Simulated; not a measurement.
## HfC (Fm-3m): optical mode 1 T1u, singlet against strain, fitted and tested on a withheld row

The database entry behind the starting cell differs from later determinations by our own check (about 0.2 % long), so it need not match the best structure at ambient conditions.

System: HfC (Fm-3m), 1 C and 1 Hf in the cell. From the study “HfC (Fm-3m): modes against biaxial strain in the (111) plane”.

Method: DFT PBEsol, scalar-relativistic, plane waves, PAW; PAW set soft_1. Settings shared by all rows: cutoff 420 eV, 16×16×16 k-mesh. These are harmonic frequencies at zero temperature: anharmonic shifts, linewidths and thermal expansion are left out. Spin-orbit coupling is left out, which can matter for the heavy elements here. The PAW files were made for PBE; the program adapts parts of them to the functional of the run, but their partial waves stay those of PBE, an approximation that was not tested in this session. Only the zone centre was solved, so an instability at another wavevector cannot show here.

Optical modes are counted from below at rest and tracked from member to member by their patterns, and modes that stay within 0.3 cm⁻¹ of each other stand once; labels, where given, are those at rest; the edges not held and the atoms are relaxed in each cell; all runs use 16×16×16 k points and Methfessel-Paxton smearing of 0.2 eV.

The table, with one value held back:

```csv
strain (%),"optical mode 1 T1u, singlet (cm⁻¹)"
-4,540.0
-3,522.6
-2,501.1
-1,477.4
0,452.6
1,428.7
2,407.0
3,386.8
4,?
```

**Question.** Choose a law, fit it, and give the withheld optical mode 1 T1u, singlet (strain = 4 %).

**Law.** A mode that keeps its pattern shifts smoothly with strain, linearly at first; a cubic holds the slope and its change. In symbols, ω = c0 + c1 x + c2 x² + c3 x³, x in %, with optical mode 1 T1u, singlet in cm⁻¹.

**Fit.** Least squares on 8 rows gives c0 = 452.935, c1 = -24.524, c2 = 0.19665 and c3 = 0.21919.

```csv
strain (%),computed,fit,computed − fit
-4,540.0,540.15,-0.15
-3,522.6,522.36,0.24
-2,501.1,501.02,0.08
-1,477.4,477.44,-0.04
0,452.6,452.94,-0.33
1,428.7,428.83,-0.13
2,407.0,406.43,0.57
3,386.8,387.05,-0.25
```

At zero strain the mode shifts by -24.5 cm⁻¹, or -5.41 %, for each percent of strain.

**Prediction.** At strain = 4 % the law predicts 372.01 cm⁻¹. The computed value is 366.6 cm⁻¹, 5.41 below the prediction (1.5 % of it). The row lies beyond the fitted rows, so this is an extrapolation. The miss is 20 times the rms residual of the fit, 0.28.

So the prediction fails: the law follows the fitted rows but not this one.

Wall times in the study that this comes from, which may hold more runs than are used here (PBEsol, HfC, 2 atoms, k-mesh 16×16×16, cutoff 420 eV), all on 4 threads of Intel Xeon at 2.50GHz (Skylake/Cascade Lake), shared host:

| run | runs | wall time |
| --- | --- | --- |
| cell relaxation | 10 | 16 to 57 s each |
| DFPT phonons | 9 | 41 s to 1.7 min each |

[Logs are printed without paths, hosts, clocks, repeated set-up lines and the standing remarks that a program may print on its own settings, such as how far it seeks lower states.]

[Hosts, paths, dates, database ids (printed as entryN), source tags and the programs' standing remarks are cut or masked in the printed files.]
